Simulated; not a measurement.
# What other settings do to the phonons of Ba (P6/mmm, 1 atom in the cell)

Wanted: the effect of changed and faulty phonon settings on Ba (P6/mmm, 1 atom in the cell).

Calculated with an electronic-structure code; DFT PBEsol+D3(BJ), scalar-relativistic, plane waves, PAW.

This is not the structure that Ba takes at ambient pressure and room temperature (bcc); it is a model or a phase of other conditions.

## Step 1: Starting point

The structure is hexagonal, space group P6/mmm (No. 191). The conventional cell has a = 3.984 Å, b = 3.984 Å, c = 3.684 Å, α = 90.00°, β = 90.00°, γ = 120.00°. Nearest to Ba lie 8 Ba at 3.68 to 3.98 Å.

## Step 2: Response at finite wavevector

The cell comes from relaxations at this level that are not shown. Stability and thermal properties need the whole zone. Linear response on a 3×3×4 q mesh gives force constants as far as a supercell of that size would.

File input.yaml:

```yaml
crystal:
  lattice:
    - [3.9837857965, 0.0, 0.0]
    - [-1.9918928983, 3.450059703, 0.0]
    - [0.0, 0.0, 3.684464493]
  atoms:
    - { symbol: Ba, position: [0.0, 0.0, 0.0] }
kpoints:
  mp_grid: { grid: [12, 12, 12] }
hamiltonian:
  xc: pbesol
  dispersion: d3bj
scf:
  occupations: { method: methfessel_paxton, width: 0.15 }
output:
  eigenvalues: true
phonons:
  method: dfpt
  qmesh: [3, 3, 4]
  temperatures: { t_max: 1000, t_step: 50 }
  qpath:
    path:
      - [[0.0, 0.0, 0.0], [0.5, 0.0, 0.0], [0.33333333, 0.33333333, 0.0], [0.0, 0.0, 0.0], [0.0, 0.0, 0.5], [0.5, 0.0, 0.5], [0.33333333, 0.33333333, 0.5], [0.0, 0.0, 0.5]]
      - [[0.5, 0.0, 0.5], [0.5, 0.0, 0.0]]
      - [[0.33333333, 0.33333333, 0.5], [0.33333333, 0.33333333, 0.0]]
    npoints: 10
```

On the command line:

```bash
$ dft run input.yaml --threads 4 --pin off --max-ram 7168MiB --backend cpu --events-out ev --progress --plain --runs-dir out
```

Numbers of over 12 decimals in the logs are rounded to 6 here.

The log of the run:

```text
Engine: dft, aarch64-unknown-linux-gnu
Pseudopotentials: kind: paw
Pseudopotential: Ba, paw, valence charge 10, recommended cutoff 420 eV (normal), Ba.paw
Functional definition: PBEsol
  exchange = pbesol_x
  correlation = pbesol_c
Crystal: 1 atoms, lattice volume = 50.640 Å³
Basis set: ecut = 420 eV, 997 PW (Γ), exchange–correlation on 54×54×50 points (8 copies of the dense FFT grid, shifted against one another)
Bands: 9, of which v1, the nominal top of the filled ones, is band 5 counted from 1 (4 counted from 0)
Symmetry: 24 space group operations
k-points: 133 of 1728
Non-local potential: Ba, projectors of the file, l = 0: 3, l = 1: 2, l = 2: 2, l = 3: 2
PAW form: soft (Blöchl's): semilocal exchange-correlation on the pseudo side does not see the compensation charge
PAW frozen core: Ba, regenerated for the run's functional, and the local potential with it (the file was generated under x = pbe(κ = 0.804, μ = 0.219515), c = pbe(β = 0.066725))
PAW one-centre angular grid: Ba, 194 points (default); XC on 64 Gauss nodes
Initial density: superposition of atomic densities (neutral atoms: chi_scale 0, normalization atom), corrected by the library's trained network
Initial wavefunctions: pseudopotential atomic-orbital guess
Functional: x = pbesol(κ = 0.804, μ = 0.123457), c = pbesol(β = 0.046)
SCF iter   1: F=—  HF=-5862.737199 eV  |F-HF|=—  |Δ(HF+E_count)|=         —  Δρ=1.83e-3  dr2=2.35e-3  ethr=1.77e-3  ⟨swp⟩=7.0  Hψ=11033  notcnv=0
preconditioner: auto → none  [metal: Δε(μ)=0.040 eV  Ē_g=12.831 eV  σ=0.150 eV  W_gap=0.22  n_scr=8 (ndim 8)  ℏωp=14.8 eV  f_vac=0.000  D(μ)=0.91/eV (n_scr^D=2)  sad-step TF]
SCF iter   2: F=—  HF=-5862.737176 eV  |F-HF|=—  |Δ(HF+E_count)|=   2.31e-5  S|Δr|=    0.00e0  Δρ=1.21e-3  dr2=1.32e-3  ethr=2.35e-5  ⟨swp⟩=1.6  Hψ=2498  notcnv=0
SCF iter   3: F=—  HF=-5862.736919 eV  |F-HF|=—  |Δ(HF+E_count)|=   2.57e-4  S|Δr|=    0.00e0  Δρ=5.25e-4  dr2=1.50e-4  ethr=1.32e-5  ⟨swp⟩=2.4  Hψ=1765  notcnv=0
SCF iter   4: F=—  HF=-5862.736873 eV  |F-HF|=—  |Δ(HF+E_count)|=   4.52e-5  S|Δr|=    0.00e0  Δρ=2.19e-4  dr2=3.30e-5  ethr=1.50e-6  ⟨swp⟩=2.0  Hψ=1792  notcnv=0
SCF iter   5: F=—  HF=-5862.736863 eV  |F-HF|=—  |Δ(HF+E_count)|=   1.08e-5  S|Δr|=    0.00e0  Δρ=3.32e-5  dr2=6.80e-7  ethr=3.30e-7  ⟨swp⟩=2.0  Hψ=1874  notcnv=0
SCF iter   6: F=—  HF=-5862.736863 eV  |F-HF|=—  |Δ(HF+E_count)|=   4.89e-9  S|Δr|=    0.00e0  Δρ=1.05e-5  dr2=9.16e-8  ethr=6.80e-9  ⟨swp⟩=2.2  Hψ=1888  notcnv=0
SCF iter   7: F=—  HF=-5862.736862 eV  |F-HF|=—  |Δ(HF+E_count)|=   3.86e-8  S|Δr|=    0.00e0  Δρ=2.54e-6  dr2=5.20e-9  ethr=9.16e-10  ⟨swp⟩=2.5  Hψ=1858  notcnv=0
SCF iter   8: F=—  HF=-5862.736862 eV  |F-HF|=—  |Δ(HF+E_count)|=   1.85e-9  S|Δr|=    0.00e0  Δρ=8.82e-7  dr2=6.32e-10  ethr=5.20e-11  ⟨swp⟩=2.1  Hψ=1872  notcnv=0
SCF iter   9: F=-5862.736862 eV  HF=-5862.736862 eV  |F-HF|=4.55e-12  |Δ(HF+E_count)|=  2.39e-10  S|Δr|=    0.00e0  Δρ=3.51e-8  dr2=1.01e-12  ethr=1.00e-12  ⟨swp⟩=5.3  Hψ=6228  notcnv=0
SCF 1 converged in 9 iterations: F = -5862.736862 eV  dr2 = 1.01e-12
  greatest PAW one-centre occupation: 0.958 electrons in one spin orbital (limit 2), on the Ba atom at site 0 (counted from 0), in its partial waves of l = 0
NSCF: frozen V_eff on 133 k-points
WARN: eigensolver did not converge in 45 slots of this pass, the one above among them; of largest residual over every band (k=118): 1 band(s) unlocked (lowest unlocked band 8, counted from 0; max residual 1.83e-1 eV among the unlocked bands, 1.83e-1 eV over every band); of lowest unlocked band (k=2): band 8
NSCF: frozen V_eff on 301 k-points
DFPT response loops at q = (0, 0, 0) (fractional): preconditioner auto → Kerker (q_TF=auto, 2.082 Å⁻¹) (partly filled bands, converged f_vac=0.000); β = 1.00, the filter's whole step (`scf.mixing.beta` (0.50) is not read by the response loops under this deck's `scf.mixing.preconditioner`; to damp them name `kerker` or `kerker_dos`, under which they read `scf.mixing.beta`, and type it under 1.00, their step now; both keys bind the ground state too); Broyden in place of MSR1
NSCF: frozen V_eff on 1032 k-points
DFPT response loops at q = (0, 0, 0.25) (fractional): mixed as the last ones told, above
NSCF: frozen V_eff on 602 k-points
DFPT response loops at q = (0, 0, -0.5) (fractional): mixed as the last ones told, above
NSCF: frozen V_eff on 1092 k-points
DFPT response loops at q = (0, 0.333333, 0) (fractional): mixed as the last ones told, above
NSCF: frozen V_eff on 1872 k-points
DFPT response loops at q = (0, 0.333333, 0.25) (fractional): mixed as the last ones told, above
NSCF: frozen V_eff on 1092 k-points
DFPT response loops at q = (0, 0.333333, -0.5) (fractional): mixed as the last ones told, above
NSCF: frozen V_eff on 1092 k-points
DFPT response loops at q = (0.333333, 0.333333, 0) (fractional): mixed as the last ones told, above
NSCF: frozen V_eff on 1872 k-points
DFPT response loops at q = (0.333333, 0.333333, 0.25) (fractional): mixed as the last ones told, above
NSCF: frozen V_eff on 1092 k-points
DFPT response loops at q = (0.333333, 0.333333, -0.5) (fractional): mixed as the last ones told, above
SCF converged after 9 iterations
Stability not checked: this state was not tested for a lower state beside it, because cold or Methfessel-Paxton smearing, or corrected tetrahedra, fill the levels in a way that the test cannot read (fill_not_monotonic; see scf.lower_state_search)
Free energy (F): -5862.736862 eV
Harris-Foulkes:  -5862.736862 eV  (|F-HF|=4.55e-12)
Internal energy: -5862.738846 eV  (E = F + TS)
E sigma→0 (E₀):  -5862.737358 eV
Entropy (-TS):   0.001983 eV (1.983 meV/atom)
Fermi energy:    7.578518 eV
--- Per-component energies (eV) ---
  E_band       = -66.890756
  E_kinetic    = 168.163565
  E_local      = -330.144205  (includes V_loc(G=0)·N_el)
  E_nonlocal   = 58.753239
  E_hartree    = 103.993882
  E_xc         = -166.034331
  E_vxc        = -134.599294  (∫ρ·V_xc dr)
  E_paw        = -5140.599072  (= ΣΔE_a)
  E_vpaw       = -37.051840  (= ΣTr[D̂ρ^β])
  E_aug_tail   = -0.000002  (compensation charges beyond the density's cutoff)
  E_ewald      = -556.708565
  E_disp       = -0.314790  (pairwise vdW)
  E_core_change = 0.151433  (= ΣΔE_core)
  E_smearing   = 0.001983  (= −TS)
  E_closure    = 0.000000  (closes the sum)
  Σ components = -5862.736862   (vs F -5862.736862, Δ=0.00e0)
--- Band table (eV; the first three rows and the last of 133) ---
  k-point 0: bands = ["-21.2756", "-5.9568", "-5.9568", "-5.8606", "4.7889", "7.4842", "9.4569", "9.4569", "12.1408"]
  k-point 1: bands = ["-21.2671", "-5.9576", "-5.9486", "-5.9486", "4.9150", "7.6438", "9.4950", "9.4950", "12.1754"]
  k-point 2: bands = ["-21.2438", "-6.2109", "-5.9260", "-5.9260", "5.2463", "8.0901", "9.6042", "9.6042", "12.2730"]
  k-point 132: bands = ["-21.0264", "-6.8916", "-6.4832", "-6.4832", "7.1900", "7.1900", "9.7374", "9.7374", "12.6603"]
--- Phonons (Γ-DFPT): 2 representative perturbations + reference (Σ response iterations 4) ---
  ASR residual: 2.042e-4 → 0.000e0 eV/Å²; symmetrization residual: 7.816e-14 eV/Å²
  pairwise dispersion correction: d3bj (s6 = 1.0, s8 = 2.9491, a1 = 0.4466, a2_bohr = 6.1742), with the weights of each atom's references fixed at the reference crystal's, and the forces and stress that the weights' published response gives there kept as a pressure on the atom's counted neighbours (hamiltonian.dispersion)
  ASR residual per site (eV/Å²): 2.04e-4
  Γ frequencies (cm⁻¹): 0.00 0.00 0.00
--- Phonons (arbitrary-q DFPT): 9 irreducible q on the 3×3×4 mesh ---
  q = [0.0000, 0.0000, 0.0000] (star 1, of the zone-centre solve; hermiticity 2.47e-11, symmetrization 3.83e-10): -0.00 -0.00 -0.00
  q = [0.0000, 0.0000, 0.2500] (star 2, 2 solved perturbations in 744 linear systems a pass and spin channel, the states on 516 of 1728 k-point pairs; hermiticity 4.60e-9, symmetrization 2.30e-9): -19.68 -19.68 55.57
  q = [0.0000, 0.0000, -0.5000] (star 1, 2 solved perturbations in 434 linear systems a pass and spin channel, the states on 301 of 1728 k-point pairs; hermiticity 4.19e-9, symmetrization 2.09e-9): -31.77 -31.77 58.02
  q = [0.0000, 0.3333, 0.0000] (star 6, 3 solved perturbations on 546 of 1728 k-point pairs; hermiticity 6.48e-9, symmetrization 4.22e-10): -24.14 43.80 72.26
  q = [0.0000, 0.3333, 0.2500] (star 12, 3 solved perturbations on 936 of 1728 k-point pairs; hermiticity 2.73e-6, symmetrization 3.29e-10): 27.99 41.24 67.71
  q = [0.0000, 0.3333, -0.5000] (star 6, 3 solved perturbations on 546 of 1728 k-point pairs; hermiticity 7.81e-9, symmetrization 2.25e-10): -15.86 55.25 62.53
  q = [0.3333, 0.3333, 0.0000] (star 2, 2 solved perturbations in 763 linear systems a pass and spin channel, the states on 546 of 1728 k-point pairs; hermiticity 3.08e-9, symmetrization 1.54e-9): -36.10 74.12 74.12
  q = [0.3333, 0.3333, 0.2500] (star 4, 2 solved perturbations in 1308 linear systems a pass and spin channel, the states on 936 of 1728 k-point pairs; hermiticity 1.55e-7, symmetrization 1.50e-7): 37.36 66.38 66.38
  q = [0.3333, 0.3333, -0.5000] (star 2, 2 solved perturbations in 763 linear systems a pass and spin channel, the states on 546 of 1728 k-point pairs; hermiticity 4.00e-9, symmetrization 2.00e-9): 59.39 62.63 62.63
  sum rule: each row above includes the acoustic sum rule's correction from the zone centre's row sums; it moved no ω² by more than (0.64 cm⁻¹)²
  mesh force constants: q→R imaginary residual 0.00e0; ASR residual 2.042e-4 → 0.000e0 eV/Å²; symmetrization residual 1.221e-15 eV/Å²
  interpolated dispersion: 93 rows × 3 modes
  density of states and harmonic sums: on the 18×18×20 q-mesh, interpolated from the force constants of a 3×3×4 supercell (no non-analytic term)
  largest difference from the sums on the solved wave vectors: F 8.78e-2 eV, S 1.08e-4 and C_V 2.13e-5 eV/K
  zero-point energy: 0.007919 eV/cell   skipped modes (ω ≤ 0): 204, of them read as no rigid motion or as one in doubt: 201 (3.992e-1 modes/cell left out, lowest -36.10 cm⁻¹)   left out of the sums: 1.33e-1 of the cell's modes: C_V's classical limit lies that fraction below 3 k_B per atom; for a crystal, a wire or a layer, F and S can be off by more, and a phonons.interpolated_qmesh denser along its periods is the remedy for the sampling
```

The job ended after 5.2 min (4 threads of Arm Neoverse N1, shared host; peak memory 1.4 GiB; 12 min of CPU time).

Reading the cycles: dr2 is the Hartree energy of the density residual (eV), the measure of convergence; HF is the Harris–Foulkes estimate of the energy, which meets the free energy F at convergence.

This step gave:

```
volume per atom                                         : 50.64 Å³
gap on the k-mesh                                       : 0 eV
sum-rule residual before enforcement                    : 2.04e-4 eV/Å²
lowest frequency on the path                            : -36.10 cm⁻¹
highest frequency on the path or at a solved wavevector : 83.7 cm⁻¹
lowest mode on the q mesh (acoustic modes at Γ apart)   : -36.1 cm⁻¹
```

Frequencies (cm⁻¹) solved at each irreducible wavevector; negative means imaginary. Frequencies by wavevector, by row:

```tsv
q in reciprocal lattice units	star	mode 1	mode 2	mode 3
0 0 0	1	0	0	0
0 0 0.25	2	-19.7	-19.7	55.6
0 0 -0.5	1	-31.8	-31.8	58
0 0.3333 0	6	-24.1	43.8	72.3
0 0.3333 0.25	12	28	41.2	67.7
0 0.3333 -0.5	6	-15.9	55.2	62.5
0.3333 0.3333 0	2	-36.1	74.1	74.1
0.3333 0.3333 0.25	4	37.4	66.4	66.4
0.3333 0.3333 -0.5	2	59.4	62.6	62.6
```

Symmetry leaves 9 wavevectors to solve. The lowest mode among them, the acoustic zeros apart, lies at q = (0.333, 0.333, 0) and is imaginary, 36.1i cm⁻¹, so the energy falls along it.

## Step 3: Test: fixed occupations

The change under test: fixed occupations. Fixed occupations suit insulators. Against the base run the input also has a 2×2×2 q mesh and a cap on SCF iterations.

Edit input.yaml of step 2 so:

```diff
@@ -13,3 +13,4 @@
 scf:
-  occupations: { method: methfessel_paxton, width: 0.15 }
+  occupations: { method: fixed }
+  max_iter: 100
 output:
@@ -18,3 +19,3 @@
   method: dfpt
-  qmesh: [3, 3, 4]
+  qmesh: [2, 2, 2]
   temperatures: { t_max: 1000, t_step: 50 }
```

The log of the run:

```text
Engine: dft, aarch64-unknown-linux-gnu
Pseudopotentials: kind: paw
Pseudopotential: Ba, paw, valence charge 10, recommended cutoff 420 eV (normal), Ba.paw
Functional definition: PBEsol
  exchange = pbesol_x
  correlation = pbesol_c
Crystal: 1 atoms, lattice volume = 50.640 Å³
Basis set: ecut = 420 eV, 997 PW (Γ), exchange–correlation on 54×54×50 points (8 copies of the dense FFT grid, shifted against one another)
Bands: 9, of which v1, the nominal top of the filled ones, is band 5 counted from 1 (4 counted from 0)
Symmetry: 24 space group operations
k-points: 133 of 1728
Non-local potential: Ba, projectors of the file, l = 0: 3, l = 1: 2, l = 2: 2, l = 3: 2
PAW form: soft (Blöchl's): semilocal exchange-correlation on the pseudo side does not see the compensation charge
PAW frozen core: Ba, regenerated for the run's functional, and the local potential with it (the file was generated under x = pbe(κ = 0.804, μ = 0.219515), c = pbe(β = 0.066725))
PAW one-centre angular grid: Ba, 194 points (default); XC on 64 Gauss nodes
Initial density: superposition of atomic densities (neutral atoms: chi_scale 0, normalization atom), corrected by the library's trained network
Initial wavefunctions: pseudopotential atomic-orbital guess
Functional: x = pbesol(κ = 0.804, μ = 0.123457), c = pbesol(β = 0.046)
SCF iter   1: F=—  HF=-5862.699959 eV  |F-HF|=—  |Δ(HF+E_count)|=         —  Δρ=2.23e-3  dr2=4.08e-3  ethr=1.77e-3  ⟨swp⟩=4.5  Hψ=8000  notcnv=0  defer=241
preconditioner: auto → none  [insulator: Δε(μ)=0.000 eV  Ē_g=2.954 eV  n_scr=8 (ndim 8)  ℏωp=7.4 eV  f_vac=0.000  ε∞_Penn≈7.2]
SCF iter   2: F=—  HF=-5862.699223 eV  |F-HF|=—  |Δ(HF+E_count)|=   7.36e-4  Δρ=9.95e-4  dr2=5.92e-4  ethr=4.08e-5  ⟨swp⟩=2.6  Hψ=2817  notcnv=0  defer=256
SCF iter   3: F=—  HF=-5862.699186 eV  |F-HF|=—  |Δ(HF+E_count)|=   3.67e-5  Δρ=2.31e-4  dr2=2.18e-5  ethr=5.92e-6  ⟨swp⟩=3.2  Hψ=2036  notcnv=0  defer=255
SCF iter   4: F=—  HF=-5862.699183 eV  |F-HF|=—  |Δ(HF+E_count)|=   2.74e-6  Δρ=4.27e-5  dr2=6.06e-7  ethr=2.18e-7  ⟨swp⟩=2.1  Hψ=1906  notcnv=0  defer=221
SCF iter   5: F=—  HF=-5862.699184 eV  |F-HF|=—  |Δ(HF+E_count)|=   1.06e-6  Δρ=7.24e-6  dr2=1.32e-8  ethr=6.06e-9  ⟨swp⟩=2.8  Hψ=1852  notcnv=0  defer=97
SCF iter   6: F=—  HF=-5862.699185 eV  |F-HF|=—  |Δ(HF+E_count)|=   2.07e-8  Δρ=3.42e-7  dr2=8.82e-11  ethr=1.32e-10  ⟨swp⟩=2.0  Hψ=1741  notcnv=0  defer=97
SCF iter   7: F=-5862.699185 eV  HF=-5862.699185 eV  |F-HF|=4.55e-12  |Δ(HF+E_count)|=  6.37e-12  Δρ=7.82e-8  dr2=4.72e-12  ethr=1.00e-12  ⟨swp⟩=10.0  Hψ=10704  notcnv=0
WARN: a fill by count may have filled part of one level: at k-index 131 the highest filled band, 7.287538 eV, and the lowest empty band, 7.287538 eV, stand 8.882e-16 eV apart, within the solve's uncertainty, 3.162e-6 eV. If they are one level, whatever splits it, however little, can move the result. A smearing (`scf.occupations.method` with a `width`) well over the split that the run's distortions make, where the dec [...]
SCF 1 converged in 7 iterations: F = -5862.699185 eV  dr2 = 4.72e-12
[...]
NSCF: frozen V_eff on 133 k-points
NSCF: frozen V_eff on 301 k-points
Step failed. What follows is not a result of the run: it is the report of the last solve that finished, which converged after 7 SCF iterations.
Free energy (F): -5862.699185 eV
Harris-Foulkes:  -5862.699185 eV  (|F-HF|=4.55e-12)
Internal energy: -5862.699185 eV  (E = F + TS)
E sigma→0 (E₀):  -5862.699185 eV
Fermi energy:    8.240107 eV
--- Per-component energies (eV) ---
  E_band       = -66.890189
  E_kinetic    = 168.255039
  E_local      = -330.129926  (includes V_loc(G=0)·N_el)
  E_nonlocal   = 58.753551
  E_hartree    = 103.955224
  E_xc         = -166.058611
  E_vxc        = -134.619751  (∫ρ·V_xc dr)
  E_paw        = -5140.602538  (= ΣΔE_a)
  E_vpaw       = -37.059511  (= ΣTr[D̂ρ^β])
  E_aug_tail   = -0.000002  (compensation charges beyond the density's cutoff)
  E_ewald      = -556.708565
  E_disp       = -0.314790  (pairwise vdW)
  E_core_change = 0.151433  (= ΣΔE_core)
  E_smearing   = -0.000000  (= −TS)
  E_closure    = 0.000000  (closes the sum)
  Σ components = -5862.699185   (vs F -5862.699185, Δ=0.00e0)
--- Band table (eV; the first three rows and the last of 133) ---
  k-point 0: bands = ["-21.2798", "-5.9639", "-5.9639", "-5.8604", "4.7877", "7.4820", "9.4496", "9.4496", "12.1347"]
  k-point 1: bands = ["-21.2713", "-5.9572", "-5.9557", "-5.9557", "4.9134", "7.6419", "9.4877", "9.4877", "12.1693"]
  k-point 2: bands = ["-21.2480", "-6.2104", "-5.9332", "-5.9332", "5.2437", "8.0889", "9.5966", "9.5966", "12.2670"]
  k-point 132: bands = ["-21.0306", "-6.8907", "-6.4909", "-6.4909", "7.1920", "7.1920", "9.7279", "9.7279", "12.6550"]
End of that report.
Error: a DFPT response about bands that are each full or empty needs each spin channel's highest filled band to stand apart from its lowest empty one at every k-point that it solves. Channel 0 fills its lowest 5 bands, and at k = (0.333333, 0.333333, 0.083333) (k in fractional coordinates) the highest filled band, 8.240107 eV, and the lowest empty band, 8.240107 eV, cannot be told apart: 3.197e-14 eV apart, within th [...]
```

Run time: 17 s. Hardware: 4 threads; peak memory 0.4 GiB.

The run stopped after its SCF cycle had converged; no result of it is taken.

The program's message: “a DFPT response about bands that are each full or empty needs each spin channel's highest filled band to stand apart from its lowest empty one at every k-point that it solves. Channel 0 fills its lowe …”

The fault put into the input: fixed occupations on a metal.

[end of part 1 of 2]

[Logs are printed without paths, hosts, clocks, repeated set-up lines and the standing remarks that a program may print on its own settings, such as how far it seeks lower states.]

[Hosts, paths, dates, database ids (printed as entryN), source tags and the programs' standing remarks are cut or masked in the printed files.]
